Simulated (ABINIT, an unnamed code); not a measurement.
# W (Tungsten): phonons and their coupling to the electrons, part 4 of 7

How strong is the electron-phonon coupling in W (Tungsten)?

ABINIT 10.8.3; DFT PBE, scalar-relativistic, plane waves, PseudoDojo norm-conserving pseudopotentials.

So far. Step 4 (Ground state): The cell stands at -0.23 GPa: the relaxation ran with a smoothed and higher cutoff, and the difference is a stress of the finite basis. Step 7 (Dispersion): All branches are real along the path. The relaxed cell has a = 3.184 Å (conventional setting).

**8. Density of states**

Sums over the zone need many more wavevectors than were solved, so the interpolation is sampled on a dense mesh.

The input, anaddb.abi:

```
ddb_filepath "all_DDB"
output_file "anaddb.abo"
outdata_prefix "anaddb"
ifcflag 1
ngqpt 4 4 4
nqshft 1
q1shft 0.0 0.0 0.0
asr 1
chneut 0
dipdip 0
dipquad 0
quadquad 0
prtdos 2
ng2qpt 20 20 20
dosdeltae 4.5563e-06
ntemper 11
temperinc 100.0
tempermin 0.0
```

Command:

```bash
> OMP_NUM_THREADS=1 anaddb anaddb.abi > anaddb.log
```

Numbers of over 12 decimals in the logs are rounded to 6 here.

anaddb.abo, the main output file:

```text
[banners, grids, parts of the stress and lines that vanish by symmetry left out]
-outvars_anaddb: echo values of input variables ----------------------

 Flags :
     ifcflag         1
 Miscellaneous information :
         asr         1
      chneut         0
 Interatomic Force Constants Inputs :
      dipdip         0
     dipquad         0
    quadquad         0
      ifcana         0
      ifcout         0
 Description of grid 1 :
        brav         1
       ngqpt         4         4         4
      nqshft         1
      q1shft
                     0.00000000E+00  0.00000000E+00  0.00000000E+00
 Phonon DOS information :
   dosdeltae  4.55630000E-06
    dossmear  4.55633525E-06
 Description of grid 2 (Fourier interp. or BZ sampling):
      ng2qpt        20        20        20
      ngrids         4
      q2shft         0.00000000E+00  0.00000000E+00  0.00000000E+00

================================================================================

 read the DDB information and perform some checks

  ==== Info on the Cryst% object ====
 Real(R)+Recip(G) space primitive vectors, cartesian coordinates (Bohr,Bohr^-1):
 R(1)= -3.0086636  3.0086636  3.0086636  G(1)=  0.0000000  0.1661867  0.1661867
 R(2)=  3.0086636 -3.0086636  3.0086636  G(2)=  0.1661867  0.0000000  0.1661867
 R(3)=  3.0086636  3.0086636 -3.0086636  G(3)=  0.1661867  0.1661867  0.0000000
 Unit cell volume ucvol=  1.0893838E+02 bohr^3
 Angles (23,13,12)=  1.09471221E+02  1.09471221E+02  1.09471221E+02 degrees
 Time-reversal symmetry is present
 Reduced atomic positions [iatom, xred, symbol]:
    1)    0.0000000  0.0000000  0.0000000   W

 DDB file with 8 blocks has been read.

================================================================================

 Calculation of the interatomic forces

       Homogeneous q point set in the B.Z.
 Grid q points  :       64
  1)   0.00000000E+00  0.00000000E+00  0.00000000E+00
  2)   2.50000000E-01  0.00000000E+00  0.00000000E+00
  3)   5.00000000E-01  0.00000000E+00  0.00000000E+00
  4)  -2.50000000E-01  0.00000000E+00  0.00000000E+00
  5)   0.00000000E+00  2.50000000E-01  0.00000000E+00
  6)   2.50000000E-01  2.50000000E-01  0.00000000E+00
  7)   5.00000000E-01  2.50000000E-01  0.00000000E+00
  8)  -2.50000000E-01  2.50000000E-01  0.00000000E+00
  9)   0.00000000E+00  5.00000000E-01  0.00000000E+00
 10)   2.50000000E-01  5.00000000E-01  0.00000000E+00
 11)   5.00000000E-01  5.00000000E-01  0.00000000E+00
 12)  -2.50000000E-01  5.00000000E-01  0.00000000E+00
 13)   0.00000000E+00 -2.50000000E-01  0.00000000E+00
 14)   2.50000000E-01 -2.50000000E-01  0.00000000E+00
[...]
58)   2.50000000E-01  5.00000000E-01 -2.50000000E-01
 59)   5.00000000E-01  5.00000000E-01 -2.50000000E-01
 60)  -2.50000000E-01  5.00000000E-01 -2.50000000E-01
 61)   0.00000000E+00 -2.50000000E-01 -2.50000000E-01
 62)   2.50000000E-01 -2.50000000E-01 -2.50000000E-01
 63)   5.00000000E-01 -2.50000000E-01 -2.50000000E-01
 64)  -2.50000000E-01 -2.50000000E-01 -2.50000000E-01

 The interatomic forces have been obtained

================================================================================

 Calculation of phonon density of states

 Average speed of sound partial sums:     0.1520372838E-02 (at units)
-                                   =           3.3261 [km/s]

 Debye frequency from partial sums:     0.1240814318E-02 (Ha)
-                                 =     0.8164166018E+01 (THz)
-Debye temperature from partial sums:     0.3918181721E+03 (K)

 Average speed of sound:     0.1633269268E-02 (at units)
-                      =           3.5731 [km/s]

 Debye frequency from DOS:     0.1332951920E-02 (Ha)
-                        =     0.8770402316E+01 (THz)
-Debye temperature from DOS:     0.4209129257E+03 (K)

-
```

Numbers from this step:

* share of modes beyond 3i cm⁻¹ on the dense interpolated mesh: 0
* zero-point energy per atom: 29.12 meV
* heat capacity at 300 K: 23.75 J/(mol atoms K)
* vibrational entropy at 300 K: 33.44 J/(mol atoms K)

Tetrahedra. Phonon density of states against wavenumber; read off at these points:

```
wavenumber (cm⁻¹)  phonon density of states (1/cm⁻¹/cell)
              0.0                                       0
             10.0                                  2.0e-5
             20.0                                  1.0e-4
             30.0                                  3.8e-4
             40.0                                  7.6e-4
             50.0                                 0.00122
             60.0                                 0.00184
             70.0                                 0.00265
             80.0                                  0.0037
             90.0                                 0.00506
            100.0                                 0.00694
            110.0                                  0.0098
            120.0                                  0.0148
            130.0                                  0.0247
            140.0                                  0.0290
            150.0                                  0.0376
            158.0                                  0.0410
            160.0                                  0.0385
            170.0                                  0.0291
            180.0                                  0.0225
            190.0                                  0.0234
            200.0                                  0.0329
            204.0                                  0.0358
            210.0                                  0.0145
            220.0                                       0
```

Harmonic thermodynamic functions per atom, summed over the density of states scaled to three modes an atom; melting is ignored. Thermodynamic functions:

```
T (K)  F_vib (meV/atom)  S (J/mol-atom/K)  C_V (J/mol-atom/K)
    0             29.12                 0                   0
   50             28.85             2.234               6.381
  100             25.69             10.24               16.56
  200              7.43             24.06               22.38
  300            -22.65             33.44               23.75
  400            -61.05             40.36               24.27
  500            -105.8              45.8               24.51
  600            -155.7             50.28               24.64
  700            -209.8             54.09               24.72
  800            -267.6             57.39               24.77
  900            -328.6             60.31               24.81
 1000            -392.5             62.92               24.83
```

At 300 K the heat capacity has reached 95 % of the Dulong-Petit value.

**9. Levels on a dense mesh**

The coupling is a sum over pairs of states at the Fermi level and needs a much denser mesh than the density does.

The input, nscf.abi:

```
# bands on a dense mesh
iscf -2
getden_filepath "gso_DEN"
tolwfr 1.0d-16
nbdbuf 2
prtwf 1

# basis, mesh and filling
ecut 31.0
ngkpt 24 24 24
nshiftk 1
shiftk 0.0 0.0 0.0
istwfk *1
occopt 7
tsmear 0.01
nband 13
nstep 100
diemac 1000000.0
prtebands 0
prtgsr 0

# cell and atoms
acell 5.211158293 5.211158293 5.211158293
rprim 
    -0.5773502692 0.5773502692 0.5773502692
    0.5773502692 -0.5773502692 0.5773502692
    0.5773502692 0.5773502692 -0.5773502692
ntypat 1
znucl 74
natom 1
typat 1
xred 
    0.0 0.0 0.0
pp_dirpath "./pseudo"
pseudos "W.upf"
```

Command:

```bash
> OMP_NUM_THREADS=1 mpirun -n 4 abinit nscf.abi > nscf.log
```

nscf.abo, the main output file:

```text
[banners, grids, parts of the stress and lines that vanish by symmetry left out]
- input  file    -> nscf.abi
- output file    -> nscf.abo
- root for input  files -> nscfi
[...]
Symmetries : space group Im -3 m (#229); Bravais cI (body-center cubic)
[...]
mpw =         935          nfft =       27000          nkpt =         413
[...]
== DATASET  1 ==================================================================
[...]
cutoff_energies: {ecut:  31.0, pawecutdg:  -1.0, }
[...]
-outvars: echo values of variables after computation
            acell      5.2111582930E+00  5.2111582930E+00  5.2111582930E+00 Bohr
================================================================================
```

(Continued in part 5 of 7.)

[Host names and launcher messages were left out of these logs when they were recorded.]

[Logs are printed without paths, hosts, clocks, repeated set-up lines and the standing remarks that a program may print on its own settings, such as how far it seeks lower states.]

[Hosts, paths, dates, database ids (printed as entryN), source tags and the programs' standing remarks are cut or masked in the printed files.]
